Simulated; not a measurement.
# Hf_Sr in SrO (Fm-3m), charge +1

One charge state (+1) of a substitutional impurity in SrO (Fm-3m), run in a cell of 54 host atoms with 1 Sr taken out and 1 Hf put in.

Main program and level: unnamed code; plane-wave PAW DFT, r2SCAN; relaxation and single points of a defect supercell at fixed charge in a uniform background.

### Step 1. Set-up

The cell holds 54 atoms: 26 Sr, 27 O and 1 Hf. Cell: a = 10.947 Å, b = 10.947 Å, c = 10.947 Å, α = 60.0°, β = 60.0°, γ = 60.0°. It derives from SrO (space group Fm-3m). Nearest the centre at fractional (0.500, 0.500, 0.500): Hf27 at 0.00 Å, O30 at 2.58 Å, O36 at 2.58 Å, O52 at 2.58 Å, O48 at 2.58 Å, O46 at 2.58 Å, O34 at 2.58 Å, Sr11 at 3.65 Å. The cell carries charge +1.

Coordinates:

```xyz
54
Lattice="0.0000 7.7404 7.7404 7.7404 0.0000 7.7404 7.7404 7.7404 0.0000" Properties=species:S:1:pos:R:3 pbc="T T T"
Sr    2.5801    2.5801    2.5801
O     0.0000    0.0000    0.0000
Sr    5.1603    5.1603    2.5801
O     2.5801    2.5801    0.0000
Sr    7.7404    7.7404    2.5801
O     5.1603    5.1603    0.0000
Sr    5.1603    2.5801    5.1603
O     2.5801    0.0000    2.5801
Sr    7.7404    5.1603    5.1603
O     5.1603    2.5801    2.5801
Sr   10.3205    7.7404    5.1603
O     7.7404    5.1603    2.5801
Sr    7.7404    2.5801    7.7404
O     5.1603    0.0000    5.1603
Sr   10.3205    5.1603    7.7404
O     7.7404    2.5801    5.1603
Sr   12.9007    7.7404    7.7404
O    10.3205    5.1603    5.1603
Sr    2.5801    5.1603    5.1603
O     0.0000    2.5801    2.5801
Sr    5.1603    7.7404    5.1603
O     2.5801    5.1603    2.5801
Sr    7.7404   10.3205    5.1603
O     5.1603    7.7404    2.5801
Sr    5.1603    5.1603    7.7404
O     2.5801    2.5801    5.1603
Hf    7.7404    7.7404    7.7404
O     5.1603    5.1603    5.1603
Sr   10.3205   10.3205    7.7404
O     7.7404    7.7404    5.1603
Sr    7.7404    5.1603   10.3205
O     5.1603    2.5801    7.7404
Sr   10.3205    7.7404   10.3205
O     7.7404    5.1603    7.7404
Sr   12.9007   10.3205   10.3205
O    10.3205    7.7404    7.7404
Sr    2.5801    7.7404    7.7404
O     0.0000    5.1603    5.1603
Sr    5.1603   10.3205    7.7404
O     2.5801    7.7404    5.1603
Sr    7.7404   12.9007    7.7404
O     5.1603   10.3205    5.1603
Sr    5.1603    7.7404   10.3205
O     2.5801    5.1603    7.7404
Sr    7.7404   10.3205   10.3205
O     5.1603    7.7404    7.7404
Sr   10.3205   12.9007   10.3205
O     7.7404   10.3205    7.7404
Sr    7.7404    7.7404   12.9007
O     5.1603    5.1603   10.3205
Sr   10.3205   10.3205   12.9007
O     7.7404    7.7404   10.3205
Sr   12.9007   12.9007   12.9007
O    10.3205   10.3205   10.3205
```

Known beforehand: the electronic dielectric constant, 3.86, and the static one, 21.43, computed on the host (DFPT, PBEsol, on the r2SCAN cell), and a cell off the functional's own equilibrium shifts the ionic part.

The cell's shortest repeat is 10.9 Å.

The total moment is held at 1 μB.

### Step 2. Relaxing the atoms, r2SCAN

Random displacements of about 0.05 Å break the site symmetry at the start, so that the relaxation can reach a distorted minimum if there is one. Forces are taken at one point at (¼, ¼, ¼). The cell holds 1 electron fewer than the neutral one, with a uniform background that keeps it neutral on the whole. The electron count is odd, so at least one spin is unpaired; this run locks the moment at 1 μB.

qp1_M1.relax/input.yaml reads:

```yaml
crystal:
  lattice:
    - [0.0, 2.58013597, 2.58013597]
    - [2.58013597, 0.0, 2.58013597]
    - [2.58013597, 2.58013597, 0.0]
  atoms:
    - { symbol: Sr, position: [0.5, 0.5, 0.5] }
    - { symbol: O, position: [0.0, 0.0, 0.0] }
  supercell: [3, 3, 3]
  defects: [{ substitution: { at: 26, symbol: Hf } }]
total_charge: 1
basis:
  ecutwfc: 500
  xc_grid: 2
hamiltonian:
  xc: r2scan
  pseudopotentials: { kind: paw, paw: { folder: soft_1 } }
kpoints:
  mp_grid: { grid: [1, 1, 1], shift: [0.25, 0.25, 0.25] }
magnetization:
  spin_polarized: true
  initial_magnetization: 1
  spin_locking: { lock_magnetization: hard }
scf:
  occupations: { method: fixed }
  max_iter: 100
output:
  forces: true
  charged_corrections: { epsilon: 3.86, static_epsilon: 21.43 }
relax:
  f_tol: 0.02
  max_steps: 80
  random_displacement: { amplitude: 0.05, seed: 6690 }
checkpoint:
  write: "../qp1_M1.relax.run"
  compress: false
  write_wavefunctions: true
  write_every: 100000
```

Command:

```sh
$ dft run input.yaml --threads 4 --pin off --max-ram 15073MiB --backend cpu --events-out ev --progress --plain --runs-dir out
```

Numbers of over 12 decimals in the logs are rounded to 6 here.

What it wrote:

```text
[... repeated set-up lines and file paths are left out, and long positions are rounded to six places ...]
Warning: This run holds its total moment fixed (magnetization.spin_locking.lock_magnetization: hard) and mixes its density by anderson or broyden (scf.mixing.algorithm, typed or taken by auto). [...]
Engine: dft, x86_64-unknown-linux-gnu
Pseudopotentials: kind: paw
Pseudopotential: Sr, paw, valence charge 10, recommended cutoff 500 eV (meta_gga), soft_1/Sr.paw
Pseudopotential: O, paw, valence charge 6, recommended cutoff 500 eV (meta_gga), soft_1/O.paw
Pseudopotential: Hf, paw, valence charge 26, recommended cutoff 500 eV (meta_gga), soft_1/Hf.paw
Functional definition: r2SCAN
  parameter k0 = 0.174
  parameter k1 = 0.065
  parameter a1 = 4.9479
  exchange = r2scan_x(k0 = k0, k1 = k1, a1 = a1)
  correlation = r2scan_c
Crystal: 54 atoms, lattice volume = 927.516 Å³
Basis set: ecut = 500 eV, 23505 PW (Γ), exchange–correlation on 160×160×160 points (8 copies of the dense FFT grid, shifted against one another)
Bands: 278, of which v1, the nominal top of the filled ones, is band 224 counted from 1 (223 counted from 0)
Symmetry: 1 space group operations
k-points: 1
Non-local potential: Sr, projectors of the file, l = 0: 3, l = 1: 2, l = 2: 2
Non-local potential: O, projectors of the file, l = 0: 2, l = 1: 2, l = 2: 1
Non-local potential: Hf, projectors of the file, l = 0: 3, l = 1: 2, l = 2: 2, l = 3: 3
PAW form: soft (Blöchl's): semilocal exchange-correlation on the pseudo side does not see the compensation charge
PAW frozen core: Sr, regenerated for the run's functional (the file was generated under x = pbe(κ = 0.804, μ = 0.219515), c = pbe(β = 0.066725))
PAW frozen core: O, regenerated for the run's functional (the file was generated under x = pbe(κ = 0.804, μ = 0.219515), c = pbe(β = 0.066725))
PAW frozen core: Hf, regenerated for the run's functional (the file was generated under x = pbe(κ = 0.804, μ = 0.219515), c = pbe(β = 0.066725))
PAW one-centre angular grid: Sr, 302 points (default); XC on 160 Gauss nodes
PAW one-centre angular grid: O, 302 points (default); XC on 160 Gauss nodes
PAW one-centre angular grid: Hf, 974 points (default); XC on 224 Gauss nodes
Initial density: superposition of atomic densities (chi_scale 0.1, normalization cell, long waves kept (reshape's long-wave potential 0.11 eV rms))
Starting moments: Σ|m| = 1 μB on 54 of 54 sites
Initial wavefunctions: pseudopotential atomic-orbital guess
Functional: x = r2scan, c = r2scan; τ floored in thin density (d = 2e-4 eV/Å³)
SCF iter   1: F=—  HF=-123617.732803 eV  |F-HF|=—  |Δ(HF+E_count)|=         —  Δρ=3.93e-2 (↑3.93e-2 ↓3.84e-2)  dr2=4.54e1  dr2_τ=5.04e-1  dr2_m=1.17e-1  M=1.000 μB ∫|m|=1.040 μB  β_m=1.20  ethr=3.10e-3  ⟨swp⟩=7.0  Hψ=1920  notcnv=0  defer=104
preconditioner: auto → Resta (q_TF=auto, 2.416 Å⁻¹)  ε∞=3.3  [insulator: Δε(μ)=0.016 eV  Ē_g=15.716 eV  n_scr=228 (ndim 8)  ℏωp=24.0 eV  f_vac=0.000  ε∞_Penn≈3.3]
spin=Collinear: Resta preconditioning applied to the charge; magnetization (m = ρ↑ − ρ↓) channel mixes plain (no charge-response kernel on spin).
SCF iter   2: F=—  HF=-123614.573687 eV  |F-HF|=—  |Δ(HF+E_count)|=    3.16e0  Δρ=1.71e-2 (↑1.69e-2 ↓1.71e-2)  dr2=1.10e1  dr2_τ=1.90e-1  dr2_m=4.15e-3  M=1.000 μB ∫|m|=1.215 μB  β_m=1.20  ethr=3.10e-3  ⟨swp⟩=3.5  Hψ=1072  notcnv=0  defer=103  κ⁻¹=1.0e0(r=1)
SCF iter   3: F=—  HF=-123614.665719 eV  |F-HF|=—  |Δ(HF+E_count)|=   9.20e-2  Δρ=1.11e-2 (↑1.11e-2 ↓1.09e-2)  dr2=5.28e0  dr2_τ=4.32e-2  dr2_m=7.32e-4  M=1.000 μB ∫|m|=1.166 μB  β_m=1.20  ethr=2.46e-3  ⟨swp⟩=2.5  Hψ=536  notcnv=0  defer=105  κ⁻¹=4.1e-2(r=2)
SCF iter   4: F=—  HF=-123615.790678 eV  |F-HF|=—  |Δ(HF+E_count)|=    1.12e0  Δρ=3.96e-3 (↑3.96e-3 ↓3.93e-3)  dr2=6.51e-1  dr2_τ=6.72e-3  dr2_m=9.17e-4  M=1.000 μB ∫|m|=1.145 μB  β_m=1.20  ethr=1.18e-3  ⟨swp⟩=4.0  Hψ=990  notcnv=0  defer=105  κ⁻¹=9.6e-3(r=3)
SCF iter   5: F=—  HF=-123615.916082 eV  |F-HF|=—  |Δ(HF+E_count)|=   1.25e-1  Δρ=2.27e-3 (↑2.26e-3 ↓2.27e-3)  dr2=1.26e-1  dr2_τ=2.06e-3  dr2_m=1.59e-4  M=1.000 μB ∫|m|=1.136 μB  β_m=1.20  ethr=1.46e-4  ⟨swp⟩=3.5  Hψ=986  notcnv=0  defer=105  κ⁻¹=1.0e-3(r=4)
SCF iter   6: F=—  HF=-123615.952401 eV  |F-HF|=—  |Δ(HF+E_count)|=   3.63e-2  Δρ=9.29e-4 (↑9.29e-4 ↓8.50e-4)  dr2=1.90e-2  dr2_τ=3.87e-4  dr2_m=1.83e-4  M=1.000 μB ∫|m|=1.132 μB  β_m=1.20  ethr=2.82e-5  ⟨swp⟩=3.5  Hψ=890  notcnv=0  defer=105  κ⁻¹=2.8e-4(r=5)
SCF iter   7: F=—  HF=-123615.958306 eV  |F-HF|=—  |Δ(HF+E_count)|=   5.91e-3  Δρ=3.35e-4 (↑3.35e-4 ↓3.14e-4)  dr2=2.46e-3  dr2_τ=3.85e-5  dr2_m=3.70e-5  M=1.000 μB ∫|m|=1.128 μB  β_m=1.20  ethr=4.25e-6  ⟨swp⟩=4.0  Hψ=917  notcnv=0  defer=105  κ⁻¹=5.1e-5(r=6)
SCF iter   8: F=—  HF=-123615.960762 eV  |F-HF|=—  |Δ(HF+E_count)|=   2.46e-3  Δρ=2.46e-4 (↑2.46e-4 ↓2.20e-4)  dr2=1.23e-3  dr2_τ=1.72e-5  dr2_m=1.27e-5  M=1.000 μB ∫|m|=1.130 μB  β_m=1.20  ethr=5.50e-7  ⟨swp⟩=2.5  Hψ=1008  notcnv=0  defer=105  κ⁻¹=1.3e-5(r=7)
SCF iter   9: F=—  HF=-123615.961300 eV  |F-HF|=—  |Δ(HF+E_count)|=   5.38e-4  Δρ=1.58e-4 (↑1.58e-4 ↓1.23e-4)  dr2=5.33e-4  dr2_τ=4.52e-6  dr2_m=5.56e-6  M=1.000 μB ∫|m|=1.130 μB  β_m=1.20  ethr=2.74e-7  ⟨swp⟩=3.5  Hψ=914  notcnv=0  defer=105  κ⁻¹=2.3e-6(r=8)
SCF iter  10: F=—  HF=-123615.961392 eV  |F-HF|=—  |Δ(HF+E_count)|=   9.25e-5  Δρ=1.12e-4 (↑1.12e-4 ↓9.12e-5)  dr2=2.92e-4  dr2_τ=1.91e-6  dr2_m=1.88e-6  M=1.000 μB ∫|m|=1.129 μB  β_m=1.20  ethr=1.19e-7  ⟨swp⟩=3.0  Hψ=913  notcnv=0  defer=105  κ⁻¹=7.2e-6(r=8)
SCF iter  11: F=—  HF=-123615.961416 eV  |F-HF|=—  |Δ(HF+E_count)|=   2.36e-5  Δρ=5.21e-5 (↑4.72e-5 ↓5.21e-5)  dr2=6.96e-5  dr2_τ=6.47e-7  dr2_m=4.23e-7  M=1.000 μB ∫|m|=1.130 μB  β_m=1.20  ethr=6.52e-8  ⟨swp⟩=3.5  Hψ=914  notcnv=0  defer=105  κ⁻¹=2.4e-6(r=8)
SCF iter  12: F=—  HF=-123615.961438 eV  |F-HF|=—  |Δ(HF+E_count)|=   2.26e-5  Δρ=2.18e-5 (↑2.18e-5 ↓2.16e-5)  dr2=9.01e-6  dr2_τ=2.28e-7  dr2_m=7.64e-7  M=1.000 μB ∫|m|=1.129 μB  β_m=1.20  ethr=2.24e-9  ⟨swp⟩=3.5  Hψ=1986  notcnv=0  κ⁻¹=1.0e-5(r=8)
SCF iter  13: F=—  HF=-123615.961443 eV  |F-HF|=—  |Δ(HF+E_count)|=   4.59e-6  Δρ=1.94e-5 (↑1.94e-5 ↓1.24e-5)  dr2=4.56e-6  dr2_τ=9.08e-8  dr2_m=4.05e-7  M=1.000 μB ∫|m|=1.129 μB  β_m=1.20  ethr=2.01e-9  ⟨swp⟩=5.0  Hψ=1550  notcnv=0  κ⁻¹=1.5e-5(r=8)
SCF iter  14: F=—  HF=-123615.961444 eV  |F-HF|=—  |Δ(HF+E_count)|=   9.21e-7  Δρ=1.50e-5 (↑1.50e-5 ↓9.40e-6)  dr2=2.94e-6  dr2_τ=5.15e-8  dr2_m=2.00e-7  M=1.000 μB ∫|m|=1.129 μB  β_m=1.20  ethr=1.02e-9  ⟨swp⟩=4.5  Hψ=1432  notcnv=0  κ⁻¹=2.6e-5(r=8)
[...]
SCF iter   5: F=—  HF=-123619.188836 eV  |F-HF|=—  |Δ(HF+E_count)|=   6.99e-6  Δρ=5.88e-6 (↑5.70e-6 ↓5.88e-6)  dr2=1.41e-6  dr2_τ=1.70e-8  dr2_m=8.38e-9  M=1.000 μB ∫|m|=1.153 μB  β_m=1.20  ethr=3.12e-9  ⟨swp⟩=2.0  Hψ=908  notcnv=0  defer=93  κ⁻¹=7.5e-4(r=4)
SCF iter   6: F=—  HF=-123619.188836 eV  |F-HF|=—  |Δ(HF+E_count)|=   1.10e-7  Δρ=3.76e-6 (↑3.76e-6 ↓3.62e-6)  dr2=5.38e-7  dr2_τ=4.69e-9  dr2_m=2.59e-9  M=1.000 μB ∫|m|=1.153 μB  β_m=1.20  ethr=3.16e-10  ⟨swp⟩=2.0  Hψ=824  notcnv=0  defer=93  κ⁻¹=3.3e-4(r=5)
SCF iter   7: F=—  HF=-123619.188836 eV  |F-HF|=—  |Δ(HF+E_count)|=   6.54e-8  Δρ=1.60e-6 (↑1.60e-6 ↓1.23e-6)  dr2=6.71e-8  dr2_τ=7.07e-10  dr2_m=6.48e-9  M=1.000 μB ∫|m|=1.153 μB  β_m=1.20  ethr=2.24e-11  ⟨swp⟩=3.5  Hψ=2160  notcnv=0  κ⁻¹=1.3e-4(r=6)
SCF iter   8: F=—  HF=-123619.188836 eV  |F-HF|=—  |Δ(HF+E_count)|=   1.30e-9  Δρ=8.10e-7 (↑8.10e-7 ↓7.88e-7)  dr2=2.01e-8  dr2_τ=2.51e-10  dr2_m=6.40e-10  M=1.000 μB ∫|m|=1.153 μB  β_m=1.20  ethr=1.50e-11  ⟨swp⟩=4.5  Hψ=1459  notcnv=0  κ⁻¹=2.0e-5(r=7)
SCF iter   9: F=—  HF=-123619.188836 eV  |F-HF|=—  |Δ(HF+E_count)|=   6.43e-9  Δρ=5.75e-7 (↑5.75e-7 ↓4.07e-7)  dr2=7.24e-9  dr2_τ=9.76e-11  dr2_m=5.09e-10  M=1.000 μB ∫|m|=1.153 μB  β_m=1.20  ethr=4.50e-12  ⟨swp⟩=3.0  Hψ=1382  notcnv=0  κ⁻¹=7.7e-6(r=8)
SCF iter  10: F=-123619.188836 eV  HF=-123619.188836 eV  |F-HF|=1.31e-10  |Δ(HF+E_count)|=  6.98e-10  Δρ=2.06e-7 (↑2.06e-7 ↓1.92e-7)  dr2=1.01e-9  dr2_τ=1.93e-11  dr2_m=2.03e-11  M=1.000 μB ∫|m|=1.153 μB  ethr=1.62e-12  ⟨swp⟩=3.5  Hψ=1380  notcnv=0
SCF 12 converged in 10 iterations: F = -123619.188836 eV  dr2 = 1.01e-9
relax step  12: F+E_penalty+E_count = -123619.18883609 eV  Δ(F+E_penalty+E_count) = -3.985e-4 eV  max|allowed force component| = 1.929e-2 eV/Å  Δτ_max = 0.0018 Å  (10 SCF iters, accepted)
NSCF: frozen V_eff on 1 k-points
the band table was solved once a step of the walk had ended and its energy, with any forces and stress, was formed, with the checks that follow a solve (2900 applications of the Hamiltonian). They found nothing against the state; [...]
iter 1 solved again at ethr=1.00e-12 eV; its pass at ethr=3.10e-3 eV (dr2=1.11e-9 eV) is discarded
SCF iter   1: F=—  HF=-123619.188836 eV  |F-HF|=—  |Δ(HF+E_count)|=         —  Δρ=2.05e-7 (↑2.05e-7 ↓1.91e-7)  dr2=9.90e-10  dr2_τ=1.88e-11  dr2_m=2.03e-11  M=1.000 μB ∫|m|=1.153 μB  β_m=1.20  ethr=1.00e-12  ⟨swp⟩=2.0  Hψ=1991  notcnv=0
SCF iter   2: F=-123619.188836 eV  HF=-123619.188836 eV  |F-HF|=1.46e-11  |Δ(HF+E_count)|=  5.82e-11  Δρ=1.66e-7 (↑1.66e-7 ↓1.40e-7)  dr2=8.40e-10  dr2_τ=8.18e-12  dr2_m=7.05e-12  M=1.000 μB ∫|m|=1.153 μB  ethr=1.00e-12  ⟨swp⟩=2.0  Hψ=940  notcnv=0
SCF 13 converged in 2 iterations: F = -123619.188836 eV  dr2 = 8.40e-10
NSCF: frozen V_eff on 1 k-points
the band table was solved once a step of the walk had ended and its energy, with any forces and stress, was formed, with the checks that follow a solve (1955 applications of the Hamiltonian). They found nothing against the state; [...]
SCF converged after 2 iterations
Stability not checked: this state was not tested for a lower state beside it, because the mixer in use, unlike msr1, does not test its closes by its own steps (another_mixer; see scf.mixing.algorithm and scf.lower_state_search)
Magnetization: 1.0000 μB (224.0000 up, 223.0000 down)
Absolute magnetization: 1.1469 μB (∫|ρ↑−ρ↓|, with the PAW one-centre terms)
Spin contamination: 0.0005 ħ² per cell (⟨S²⟩ above its minimum at these occupations)
Per-site moments (μB) at R_I (Å): [(0.00632136, 1.063628), (-0.00236682, 1.051205), (0.00684645, 1.063433), [... 51 left out ...]
Free energy (F): -123619.188836 eV
Harris-Foulkes:  -123619.188836 eV  (|F-HF|=1.46e-11)
Internal energy: -123619.188836 eV  (E = F + TS)
E sigma→0 (E₀):  -123619.188836 eV
Fermi energy:    11.768491 (↑ 11.768491, ↓ 7.622630) eV
--- Per-component energies (eV) ---
  E_band       = -2059.937403
  E_kinetic    = 11094.133239
  E_local      = -33776.254607  (includes V_loc(G=0)·N_el)
  E_nonlocal   = 7493.616034
  E_hartree    = 11314.621102
  E_xc         = -6499.680261
  E_vxc        = -7534.955145  (∫ρ·V_xc dr)
  E_paw        = -82668.088562  (= ΣΔE_a)
  E_vpaw       = -2396.646837  (= ΣTr[D̂ρ^β])
  E_aug_tail   = 0.007440  (compensation charges beyond the density's cutoff)
  E_vtau       = 430.920346  (kinetic-family band-sum trace: ∫τ·v_τ [+ j·A + Jᵃ·Aᵃ] dr)
  E_ewald      = -30573.205425
  E_core_change = -4.337797  (= ΣΔE_core)
  E_smearing   = -0.000000  (= −TS)
  E_closure    = 0.000000  (closes the sum)
  E_deformation_potential = 18.615052  (in the stress; not in F)
  Σ components = -123619.188836   (vs F -123619.188836, Δ=0.00e0)
--- Forces (eV/Å), atoms counted from 1 ---
  atom   1  Sr     0.00349688    -0.00096393     0.01433163
  atom   2  O      0.00319874    -0.00212353     0.00441858
  [... 6 atoms left out ...]
  atom   9  Sr    -0.00561890    -0.00133595    -0.00158551
  [... 1 atom left out ...]
  atom  11  Sr     0.00057376     0.01417811    -0.00756370
  [... 3 atoms left out ...]
  atom  15  Sr    -0.00578490     0.00016814    -0.00393217
  [... 11 atoms left out ...]
  atom  27  Hf    -0.01447986     0.01143220    -0.01184681
  [... 2 atoms left out ...]
  atom  30  O     -0.00996490     0.00108140     0.01223757
  [... 3 atoms left out ...]
  atom  34  O      0.00887707     0.00275867     0.00241502
  [... 1 atom left out ...]
  atom  36  O      0.00607748    -0.01250229     0.00459371
  [... 9 atoms left out ...]
  atom  46  O      0.00991879     0.00628760    -0.00057288
  [... 1 atom left out ...]
  atom  48  O      0.00154432    -0.01041926    -0.00042192
  [... 3 atoms left out ...]
  atom  52  O      0.00067730    -0.00180599    -0.00770251
  [... 2 atoms left out ...]
  max |Σ_I F_I| component: 1.26e-3 eV/Å
--- Charged-cell corrections in eV (Makov–Payne, q = +1.000 e, ε = 21.430) ---
  F (periodic)     = -123619.188836  (uncorrected; the corrections below are reported, never added to it)
  E_corr1          = +0.099502  (monopole, q²α_M/2εL)
  F Makov-Payne    = -123619.089334  (F + E_corr1; no measured alignment; for a localised charge, not one spread in a band: unchecked)
  no potential alignment in this run, which stands beside a crystal: run the host's input off dft write-host-input, and read the two finished runs by dft place-levels (neither reads a slab, a wire or a sheet, whose cell leaves a vacuum)
--- Band table (eV) ---
  k-point 0 ↑: bands = ["-54.2013", "-25.9227", "-25.8760", "-25.8751", [... 270 left out ...] "15.5095", "15.5744", "15.7134", "15.8924"]
  k-point 0 ↓: bands = ["-54.1850", "-25.9072", "-25.8613", "-25.8601", [... 270 left out ...] "15.5390", "15.6025", "15.7357", "15.9193"]
--- Relaxed structure (12 steps of the walk, 10 accepted, 0 SCFs on fresh bases) ---
  F+E_penalty+E_count = -123619.18883609 eV   max|allowed force component| = 1.929e-2 eV/Å
  atoms:
    - { symbol: Sr, position: [0.166644, 0.167126, 0.167031] }
    - { symbol: O, position: [-0.000239, 1.3585537913704993e-5, -2.9923781872499312e-5] }
    [... 6 atoms left out ...]
    - { symbol: Sr, position: [0.166848, 0.501304, 0.499716] }
    [... 1 atom left out ...]
    - { symbol: Sr, position: [0.167125, 0.500478, 0.832075] }
    [... 3 atoms left out ...]
    - { symbol: Sr, position: [0.167222, 0.832762, 0.499953] }
    [... 11 atoms left out ...]
    - { symbol: Hf, position: [0.499629, 0.500378, 0.499867] }
    [... 2 atoms left out ...]
    - { symbol: O, position: [0.358593, 0.360210, 0.640511] }
    [... 3 atoms left out ...]
    - { symbol: O, position: [0.359915, 0.640226, 0.359114] }
    [... 1 atom left out ...]
    - { symbol: O, position: [0.359869, 0.639764, 0.640654] }
    [... 9 atoms left out ...]
    - { symbol: O, position: [0.639735, 0.359669, 0.359761] }
    [... 1 atom left out ...]
    - { symbol: O, position: [0.640420, 0.359963, 0.639932] }
    [... 3 atoms left out ...]
    - { symbol: O, position: [0.639802, 0.641051, 0.359521] }
    [... 2 atoms left out ...]
```

The job ended after 7.9 min (4 threads of Intel Xeon 6975P-C (Granite Rapids), shared host; peak memory 4 GiB; 26 min of CPU time).

The steps of the relaxation:

```
step  energy less that of the first step (eV)  largest force component (eV/Å)
   1                                   0.0000                          2.4205
   2                                  -1.9874                          1.2093
   3                                  -3.0454                          0.6179
   4                                  -2.9687                          1.4335
   5                                  -3.2104                          0.2049
   6                                  -3.2224                          0.0430
   7                                  -3.2254                          0.0203
   8                                  -3.2258                          0.0203
   9                                  -3.2212                          0.0774
  10                                  -3.2264                          0.0139
  11                                  -3.2270                          0.0218
  12                                  -3.2274                          0.0193
```

Relaxation steps 4, 9 were tried and not accepted.

The atoms that moved most (Å, from the sites as typed, ahead of the random displacement, the mean shift of all atoms taken out):

| atom | dx | dy | dz | length |
| --- | --- | --- | --- | --- |
| O36 | -0.410 | 0.007 | -0.002 | 0.410 |
| O34 | -0.006 | 0.408 | 0.002 | 0.408 |
| O46 | 0.408 | -0.001 | -0.004 | 0.408 |
| O48 | -0.002 | -0.407 | 0.004 | 0.407 |
| O52 | 0.004 | -0.002 | -0.405 | 0.405 |
| O30 | 0.005 | -0.004 | 0.405 | 0.405 |
| Sr17 | 0.031 | 0.005 | 0.005 | 0.032 |
| Sr37 | -0.030 | -0.009 | -0.001 | 0.032 |

The largest force component ends at 0.0193 eV/Å, within the tolerance of 0.02 eV/Å. The energy fell by 3.23 eV, counted from the randomly displaced start.

Neighbours of Hf27 at the end:

```
atom  distance (Å)
 O36         2.169
 O34         2.171
 O46         2.174
 O52         2.174
 O48         2.174
 O30         2.177
Sr25         3.636
Sr29         3.637
Sr33         3.637
Sr45         3.638
Sr31         3.638
Sr11         3.638
 Sr9         3.639
Sr15         3.639
Sr39         3.639
Sr43         3.639
```

(Continued in part 2 of 2.)

[Logs are printed without paths, hosts, clocks, repeated set-up lines and the standing remarks that a program may print on its own settings, such as how far it seeks lower states.]

[Hosts, paths, dates, database ids (printed as entryN), source tags and the programs' standing remarks are cut or masked in the printed files.]

[A defect's name tells the site on which it was built; relaxed atoms can leave that site.]

[For some hosts the program warned that the k-mesh of the response run may be too coarse for force constants and the static dielectric constant; such warnings are not shown here.]
